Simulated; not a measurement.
# Monolayer T-NiO2: surface electronic structure, part 3 of 3

Aim: the bands that angle-resolved photoemission would see on monolayer T-NiO2, and the vacuum level.

DFT, r2SCAN+U, plane-wave PAW, default files, scalar-relativistic.

So far, gap on the k-mesh (eV): step 2 (the crystal that the slab is cut from) 2.08.

### Step 4. Bands by layer (continued)

Peaks of A(k,E) at the labelled points: for each region the eleven nearest the zero at most, each over 6 % of that point's highest, and the highest may be left out; weight and spread sum the levels within three half widths or 0.3 eV, so near peaks share levels. Peaks of the spectral function, the first 40 of 66 rows:

| point | weight on | E (eV) | A (1/eV) | weight near the peak | rms spread of levels (eV) |
| --- | --- | --- | --- | --- | --- |
| K | total | -5.51 | 15.99 | 4 | 0 |
| K | total | -4.45 | 8.111 | 2 | 0 |
| K | total | -2.97 | 21.51 | 6 | 0.029 |
| K | total | -2.09 | 8.247 | 2 | 0 |
| K | total | -1.07 | 15.98 | 4 | 0 |
| K | total | 2.49 | 15.89 | 4 | 0 |
| K | top | -5.51 | 0.292 | 0.073 | 0 |
| K | top | -4.45 | 0.206 | 0.051 | 0 |
| K | top | -2.99 | 0.516 | 0.131 | 0.007 |
| K | top | -2.09 | 0.274 | 0.067 | 0 |
| K | top | -1.07 | 0.804 | 0.202 | 0 |
| K | top | 2.49 | 0.476 | 0.12 | 0 |
| K | middle | -5.51 | 14.36 | 3.593 | 0 |
| K | middle | -4.45 | 6.911 | 1.702 | 0 |
| K | middle | -2.97 | 19.07 | 5.377 | 0.029 |
| K | middle | -2.09 | 6.707 | 1.622 | 0 |
| K | middle | -1.07 | 12.46 | 3.117 | 0 |
| K | middle | 2.49 | 13.86 | 3.489 | 0 |
| Γ | total | -5.59 | 8.551 | 2 | 0 |
| Γ | total | -5.19 | 16.16 | 4 | 0 |
| Γ | total | -2.91 | 15.87 | 4 | 0 |
| Γ | total | -0.63 | 11.42 | 8 | 0.117 |
| Γ | total | -0.49 | 13.77 | 8 | 0.117 |
| Γ | total | -0.37 | 18.25 | 8 | 0.117 |
| Γ | total | 3.25 | 15.69 | 4 | 0 |
| Γ | top | -5.59 | 0.471 | 0.118 | 0 |
| Γ | top | -5.19 | 0.098 | 0.02 | 0 |
| Γ | top | -0.63 | 1.082 | 0.431 | 0.108 |
| Γ | top | 3.25 | 0.21 | 0.053 | 0 |
| Γ | middle | -5.59 | 6.603 | 1.514 | 0 |
| Γ | middle | -5.19 | 15.44 | 3.836 | 0 |
| Γ | middle | -2.91 | 15.6 | 3.936 | 0 |
| Γ | middle | -0.37 | 15.24 | 6.124 | 0.111 |
| Γ | middle | 3.25 | 14.24 | 3.629 | 0 |
| M | total | -6.57 | 7.964 | 2 | 0 |
| M | total | -4.27 | 8.789 | 4 | 0.139 |
| M | total | -3.99 | 9.817 | 6 | 0.192 |
| M | total | -3.81 | 9.473 | 4 | 0.094 |
| M | total | -2.77 | 8.307 | 2 | 0 |
| M | total | -2.27 | 9.367 | 4 | 0.097 |

The DOS has structure finer than the step of the table below, so its rows give means over 1 eV, whole bins alone (the curve runs from -21.6 to 12.4 eV). Peaks (eV: height): total -17.6: 4.95, -3.8: 5.02, -3.3: 4.97, 2.5: 5.68; O 2p -1.2: 2.93, -0.4: 3.50, 2.5: 2.94, 3.0: 2.30; Ni 3d -3.8: 2.69, -3.3: 3.25, 2.5: 2.55, 3.0: 1.66; O 2s -17.6: 4.59; Ni 4s -19.5: 0.187, -19.2: 0.197, -18.9: 0.176, 12.1: 0.200.

* holds the states left over by the projection beside any projected weight of its own. DOS against E, zero at the valence-band maximum; means over each step; values in states/eV/cell:

| E (eV) | total | O 2p | Ni 3d | O 2s | Ni 4s | Ni 4p* |
| --- | --- | --- | --- | --- | --- | --- |
| -21 | 0 | 0 | 0 | 0 | 0 | 0 |
| -20 | 0.215 | 0.00669 | 0.00170 | 0.141 | 0.0654 | 1.7e-4 |
| -19 | 0.790 | 0.0265 | 0.00894 | 0.609 | 0.142 | 0.00187 |
| -18 | 2.75 | 0.0375 | 0.155 | 2.50 | 0.0447 | 0.00448 |
| -17 | 0.248 | 3.8e-4 | 0.0104 | 0.236 | 9.7e-6 | 3.1e-4 |
| -16 | 0 | 0 | 0 | 0 | 0 | 0 |
| -15 | 0 | 0 | 0 | 0 | 0 | 0 |
| -14 | 0 | 0 | 0 | 0 | 0 | 0 |
| -13 | 0 | 0 | 0 | 0 | 0 | 0 |
| -12 | 0 | 0 | 0 | 0 | 0 | 0 |
| -11 | 0 | 0 | 0 | 0 | 0 | 0 |
| -10 | 0 | 0 | 0 | 0 | 0 | 0 |
| -9 | 0 | 0 | 0 | 0 | 0 | 0 |
| -8 | 0 | 0 | 0 | 0 | 0 | 0 |
| -7 | 0.0940 | 0.0458 | 0.0413 | 0.00141 | 0.00507 | 4.3e-4 |
| -6 | 1.71 | 0.778 | 0.860 | 0.0229 | 0.0332 | 0.0114 |
| -5 | 2.49 | 1.13 | 1.28 | 0.0441 | 0.0222 | 0.0128 |
| -4 | 3.37 | 1.49 | 1.77 | 0.0353 | 0.0659 | 0.0190 |
| -3 | 2.72 | 0.857 | 1.80 | 0.0382 | 0.00951 | 0.0130 |
| -2 | 2.35 | 1.15 | 1.09 | 0.0374 | 0.0506 | 0.0209 |
| -1 | 3.40 | 2.35 | 0.951 | 0.0554 | 0.0128 | 0.0372 |
| 0 | 1.87 | 1.60 | 0.249 | 0.00803 | 6.8e-4 | 0.0144 |
| 1 | 0 | 0 | 0 | 0 | 0 | 0 |
| 2 | 1.50 | 0.744 | 0.694 | 0.0481 | 7.9e-4 | 0.0107 |
| 3 | 2.50 | 1.39 | 1.07 | 0.0273 | 8.4e-4 | 0.0140 |
| 4 | 3.0e-4 | 1.8e-4 | 1.2e-4 | 0 | 0 | 0 |
| 5 | 0 | 0 | 0 | 0 | 0 | 0 |
| 6 | 0 | 0 | 0 | 0 | 0 | 0 |
| 7 | 0 | 0 | 0 | 0 | 0 | 0 |
| 8 | 3.9e-4 | 6.0e-6 | 0 | 4.4e-5 | 1.0e-4 | 2.4e-4 |
| 9 | 0.300 | 0.00387 | 5.1e-5 | 0.0163 | 0.0432 | 0.236 |
| 10 | 0.855 | 0.00871 | 2.7e-4 | 0.0247 | 0.0790 | 0.742 |
| 11 | 1.08 | 0.00992 | 4.8e-4 | 0.0204 | 0.0824 | 0.964 |

Simulated valence spectra by photon energy, shown to 13 eV, since a deeper line would dwarf them at some energies; the 100 % can be that line's tail at the edge; this run's widths, added to any smearing of the DOS itself: Gaussian 0.1 eV, Lorentzian 0.2 eV plus 0.05 an eV of depth. Table of intensity by binding energy, zero at the valence-band maximum; values in % of the maximum within 13 eV:

| binding energy (eV) | 40.8 eV | 600 eV | 1486.7 eV | 5950 eV |
| --- | --- | --- | --- | --- |
| -1 | 3.15 | 2.02 | 2.08 | 2.45 |
| 0 | 55.6 | 17.3 | 16.7 | 16.2 |
| 1 | 90.5 | 55.1 | 55.6 | 58.3 |
| 2 | 61.9 | 59.3 | 60.5 | 68.7 |
| 3 | 59.6 | 82.4 | 82.6 | 76.1 |
| 4 | 78.9 | 87.6 | 88.4 | 94.0 |
| 5 | 54.0 | 60.1 | 60.8 | 62.0 |
| 6 | 34.6 | 37.6 | 38.3 | 42.0 |
| 7 | 6.01 | 6.49 | 6.83 | 8.89 |
| 8 | 1.98 | 2.29 | 2.57 | 3.98 |
| 9 | 1.13 | 1.40 | 1.72 | 3.34 |
| 10 | 0.781 | 1.07 | 1.47 | 3.47 |
| 11 | 0.615 | 0.956 | 1.48 | 4.06 |
| 12 | 0.542 | 0.985 | 1.69 | 5.17 |

Maxima picked by a test of local sharpness, so broad peaks and shoulders can be missing; peaks within 0.45 eV of a curve's cut are left out. Valence peaks, by row:

| photon energy (eV) | binding energy (eV) | height (% of the maximum within 13 eV) | main shell | its share (%) |
| --- | --- | --- | --- | --- |
| 40.8 | 17.8 | 15.49 | O 2s | 85.63 |
| 40.8 | 3.9 | 81.77 | O 2p | 62.08 |
| 40.8 | 3.3 | 72.37 | O 2p | 53.2 |
| 40.8 | 2.05 | 62.99 | O 2p | 68.65 |
| 40.8 | 1.15 | 91.56 | O 2p | 80.97 |
| 40.8 | 0.4498 | 100 | O 2p | 88.69 |
| 600 | 17.8 | 51.6 | O 2s | 91.54 |
| 600 | 3.8 | 95.66 | Ni 3d | 91.27 |
| 600 | 3.3 | 100 | Ni 3d | 93.11 |
| 600 | 2.4 | 62.79 | Ni 3d | 92.35 |
| 600 | 2.15 | 62.26 | Ni 3d | 88.75 |
| 600 | 1.2 | 59.48 | Ni 3d | 79.67 |
| 1487 | 17.8 | 110.6 | O 2s | 95.44 |
| 1487 | 4.65 | 62.33 | Ni 3d | 86.7 |
| 1487 | 3.8 | 96.37 | Ni 3d | 88.85 |
| 1487 | 3.3 | 100 | Ni 3d | 91.3 |
| 1487 | 2.4 | 63.19 | Ni 3d | 89.99 |
| 1487 | 2.15 | 63.16 | Ni 3d | 85.8 |
| 1487 | 1.2 | 60.67 | Ni 3d | 76.6 |
| 5950 | 17.8 | 396.4 | O 2s | 96.76 |
| 5950 | 3.85 | 100 | Ni 3d | 63.92 |
| 5950 | 3.3 | 90.99 | Ni 3d | 75.46 |
| 5950 | 2.05 | 69.91 | Ni 3d | 56.74 |
| 5950 | 1.25 | 67.38 | Ni 3d | 51.5 |

From the valence-band maximum. Planar mean, electrostatic potential against z:

| z (Å) | planar mean, electrostatic potential (eV) |
| --- | --- |
| 0 | 9.06 |
| 1 | 9.06 |
| 2 | 9.06 |
| 3 | 9.06 |
| 4 | 9.06 |
| 5 | 9.05 |
| 6 | 8.97 |
| 7 | 3.67 |
| 8 | -11.9 |
| 9 | -10.6 |
| 10 | 5.65 |
| 11 | 8.99 |
| 12 | 9.06 |
| 13 | 9.06 |
| 14 | 9.06 |
| 15 | 9.06 |
| 16 | 9.06 |

Shapes are the site's partial DOS without matrix elements, which overweights lines from ligand s bands. Table of intensity by emission energy less the core level's binding energy, zero at the valence-band maximum; read off at these points; values in % of the unpolarised maximum:

| emission energy less the core level's binding energy (eV) | O K | O K, E along x | O K, E along y | O K, E along z | Ni L-alpha |
| --- | --- | --- | --- | --- | --- |
| -21.0 | 0.153 | 0.0892 | 0.0892 | 0.280 | 0.383 |
| -20.0 | 0.394 | 0.160 | 0.160 | 0.861 | 0.676 |
| -19.0 | 0.851 | 0.365 | 0.365 | 1.82 | 1.55 |
| -18.0 | 0.980 | 0.446 | 0.446 | 2.05 | 3.84 |
| -17.0 | 0.361 | 0.205 | 0.205 | 0.672 | 2.32 |
| -16.0 | 0.193 | 0.151 | 0.151 | 0.277 | 0.918 |
| -15.0 | 0.171 | 0.158 | 0.158 | 0.197 | 0.640 |
| -14.0 | 0.182 | 0.182 | 0.182 | 0.182 | 0.605 |
| -13.0 | 0.212 | 0.222 | 0.222 | 0.194 | 0.665 |
| -12.0 | 0.262 | 0.281 | 0.281 | 0.225 | 0.798 |
| -11.0 | 0.343 | 0.374 | 0.374 | 0.282 | 1.02 |
| -10.0 | 0.479 | 0.528 | 0.528 | 0.380 | 1.41 |
| -9.0 | 0.738 | 0.824 | 0.824 | 0.566 | 2.15 |
| -8.0 | 1.37 | 1.56 | 1.56 | 1.01 | 3.87 |
| -7.0 | 4.97 | 5.83 | 5.83 | 3.24 | 11.0 |
| -6.0 | 26.9 | 30.8 | 30.8 | 19.3 | 41.1 |
| -5.0 | 41.1 | 44.3 | 44.3 | 34.8 | 64.4 |
| -4.0 | 57.2 | 69.3 | 69.3 | 33.0 | 89.3 |
| -3.0 | 36.9 | 46.0 | 46.0 | 18.6 | 88.6 |
| -2.0 | 48.4 | 61.6 | 61.6 | 21.9 | 60.8 |
| -1.0 | 88.8 | 63.1 | 63.1 | 140 | 49.0 |
| -0.5 | 99.3 | 72.1 | 72.1 | 154 | 36.2 |
| -0.4 | 99.1 | 69.7 | 69.7 | 158 | 32.7 |
| -0.3 | 95.4 | 63.8 | 63.8 | 159 | 29.0 |
| 0.0 | 60.9 | 33.6 | 33.6 | 116 | 17.8 |
| 1.0 | 2.70 | 2.02 | 2.02 | 4.06 | 3.91 |

Broadened DOS, unweighted empty DOS against E, zero at the valence-band maximum; read off at these points:

E (eV), broadened DOS, unweighted empty DOS (states/eV/cell) and a bar:
```
     1.00       0.00 
     1.50       0.01 
     2.00       1.06 ########
     2.50       3.85 ##############################
     3.00       2.75 #####################
     3.50       0.38 ###
     4.00       0.00 
     4.50       0.00 
     5.00       0.00 
     5.50       0.00 
     6.00       0.00 
     6.50       0.00 
     7.00       0.00 
     7.50       0.00 
     8.00       0.00 
     8.50       0.04 
     9.00       0.26 ##
     9.50       0.64 #####
    10.00       0.83 ######
    10.50       0.80 ######
    11.00       1.16 #########
    11.23       1.41 ###########
    11.50       1.25 ##########
```

Recipe: projected DOS times atomic cross section and asymmetry factor (unpolarised light, 90° from the beam), occupied states only, Fermi edge at 300 K, a Lorentzian width of 0.2 eV growing by 0.05 eV per eV of binding energy, and a resolution of 0.1 eV. Each atom is damped by exp[−depth/(λ cos θ)], θ = 30° from the normal, λ from the universal curve. Curves are cut 10 eV under the photon energy, above any shell that the free atom's threshold puts out of reach, or at the lower edge of the window: 21.6 eV at 40.8 eV, 21.6 eV at 600 eV, 21.6 eV at 1486.7 eV and 21.6 eV at 5950 eV. A star in tables and legends marks shells that hold the states left over by the projection (0.5 % of the filled ones), a stand-in for orbitals that the files don't project on. Matrix elements of the solid and inelastic losses aren't modelled, nor non-dipole terms, which matter above 3 keV.

How the area divides among the shells (%):

| shell | 40.8 eV | 600 eV | 1486.7 eV | 5950 eV |
| --- | --- | --- | --- | --- |
| O 2s | 7.2 | 22.8 | 40.0 | 69.7 |
| O 2p | 65.0 | 7.6 | 5.2 | 2.1 |
| Ni 4s | 0.1 | 0.6 | 1.9 | 8.8 |
| Ni 3d | 27.7 | 68.9 | 52.9 | 19.1 |

Cross sections used, in Mb an electron:

| shell | 40.8 eV | 600 eV | 1486.7 eV | 5950 eV |
| --- | --- | --- | --- | --- |
| O 2s | 0.40 | 0.0091 | 9.4e-4 | 1.8e-5 |
| O 2p | 1.6 | 0.0014 | 6.3e-5 | 3.1e-7 |
| Ni 4s | 0.053 | 0.0019 | 3.6e-4 | 1.9e-5 |
| Ni 3d | 1.1 | 0.014 | 6.8e-4 | 3.0e-6 |

Regions along c: top from 9.9 to 13.4 Å, middle from 7.2 to 9.7 Å.

States with weight above 0.08 nearest the zero at K of the zone, within the window kept, -6.6 to 3.2 eV (levels that the program groups as degenerate share a row):

| E (eV) | weight, total | weight, top | weight, middle | spin |
| --- | --- | --- | --- | --- |
| -2.98 | 2.00 | 0.06 | 1.70 | down |
| -2.98 | 2.00 | 0.06 | 1.70 | up |
| -2.92 | 1.00 | 0.00 | 0.99 | down |
| -2.92 | 1.00 | 0.00 | 0.99 | up |
| -2.08 | 1.00 | 0.03 | 0.81 | down |
| -2.08 | 1.00 | 0.03 | 0.81 | up |
| -1.07 | 2.00 | 0.10 | 1.56 | down |
| -1.07 | 2.00 | 0.10 | 1.56 | up |
| 2.49 | 2.00 | 0.06 | 1.75 | down |
| 2.49 | 2.00 | 0.06 | 1.75 | up |

States with weight above 0.08 nearest the zero at Γ of the zone, within the window kept, -6.6 to 3.2 eV (levels that the program groups as degenerate share a row):

| E (eV) | weight, total | weight, top | weight, middle | spin |
| --- | --- | --- | --- | --- |
| -2.92 | 2.00 | 0.00 | 1.97 | up |
| -2.92 | 2.00 | 0.00 | 1.97 | down |
| -0.64 | 1.00 | 0.12 | 0.59 | down |
| -0.64 | 1.00 | 0.12 | 0.59 | up |
| -0.50 | 1.00 | 0.06 | 0.76 | down |
| -0.50 | 1.00 | 0.06 | 0.76 | up |
| -0.36 | 2.00 | 0.04 | 1.71 | down |
| -0.36 | 2.00 | 0.04 | 1.71 | up |
| 3.24 | 2.00 | 0.03 | 1.81 | down |
| 3.24 | 2.00 | 0.03 | 1.81 | up |

States with weight above 0.08 nearest the zero at M of the zone, within the window kept, -6.6 to 3.2 eV (levels that the program groups as degenerate share a row):

| E (eV) | weight, total | weight, top | weight, middle | spin |
| --- | --- | --- | --- | --- |
| -2.28 | 1.00 | 0.01 | 0.96 | down |
| -2.28 | 1.00 | 0.01 | 0.96 | up |
| -2.09 | 1.00 | 0.02 | 0.87 | down |
| -2.09 | 1.00 | 0.02 | 0.87 | up |
| -1.28 | 1.00 | 0.04 | 0.81 | down |
| -1.28 | 1.00 | 0.04 | 0.81 | up |
| -1.09 | 1.00 | 0.09 | 0.62 | down |
| -1.09 | 1.00 | 0.09 | 0.62 | up |
| 2.50 | 1.00 | 0.04 | 0.86 | down |
| 2.50 | 1.00 | 0.04 | 0.86 | up |

The largest force component on a free atom is 0.005 eV/Å, so the atoms are at rest for these settings too. The starting moments died away, so the state found is non-magnetic.

### Step 5. What came out

```
ionisation potential          : 9.06 eV
electron affinity (Kohn–Sham) : 7.00 eV
```

In words: The valence top of monolayer T-NiO2 lies 9.06 eV below the vacuum and the lowest empty level 7.00 eV. The gap on the path is indirect, from a point between K and Γ to a point between Γ and M. At 1486.7 eV the valence spectrum has its highest listed peaks within 13 eV at 2.1 eV (Ni 3d), 2.4 eV (Ni 3d), 3.3 eV (Ni 3d), 3.8 eV (Ni 3d) and 4.6 eV (Ni 3d), and the deeper O 2s line at 17.8 eV is higher still. The shell named is the one with most of the intensity, cross sections included, not always the one with most states there. In the main run, from 1486.7 eV towards hard X-rays the O 2s share grows by 30 points, as its cross section falls more slowly with photon energy than those of the shells it gains on. The structure comes from a computed Materials Project entry, not from a measurement. The in-plane lattice is the parent's, not this functional's own, and band edges are sensitive to such strain. Where the k-mesh misses a band edge that the path finds, ionisation potential and affinity are moved to the path's edges (step: bands). The affinity uses the Kohn–Sham gap, which is too small, so the true affinity is lower and the true ionisation potential usually higher.

Measured cost of the runs behind these results (NiO2, 3 atoms, cutoff 500 eV), all on 2 threads of Arm Neoverse V2, shared host:

| run | level | k-mesh | dense mesh | wall time |
| --- | --- | --- | --- | --- |
| SCF, fields at the nuclei and DOS | r2SCAN+U, spin-polarised | 12×12×12 | 16×16×16 | 1.8 min |
| relaxation of atoms | r2SCAN+U+D3(BJ), spin-polarised | 12×12×1 | – | 77 s |
| SCF, states at listed k-points, fields at the nuclei and DOS | r2SCAN+U, spin-polarised | 12×12×1 | – | 36 s |

[Logs are printed without paths, hosts, clocks, repeated set-up lines and the standing remarks that a program may print on its own settings, such as how far it seeks lower states.]

[Hosts, paths, dates, database ids (printed as entryN), source tags and the programs' standing remarks are cut or masked in the printed files.]

[Maps of the electrostatic potential energy from the program leave out the sawtooth potential of an applied field or a dipole correction, so their vacuum need not be flat; work functions include it.]
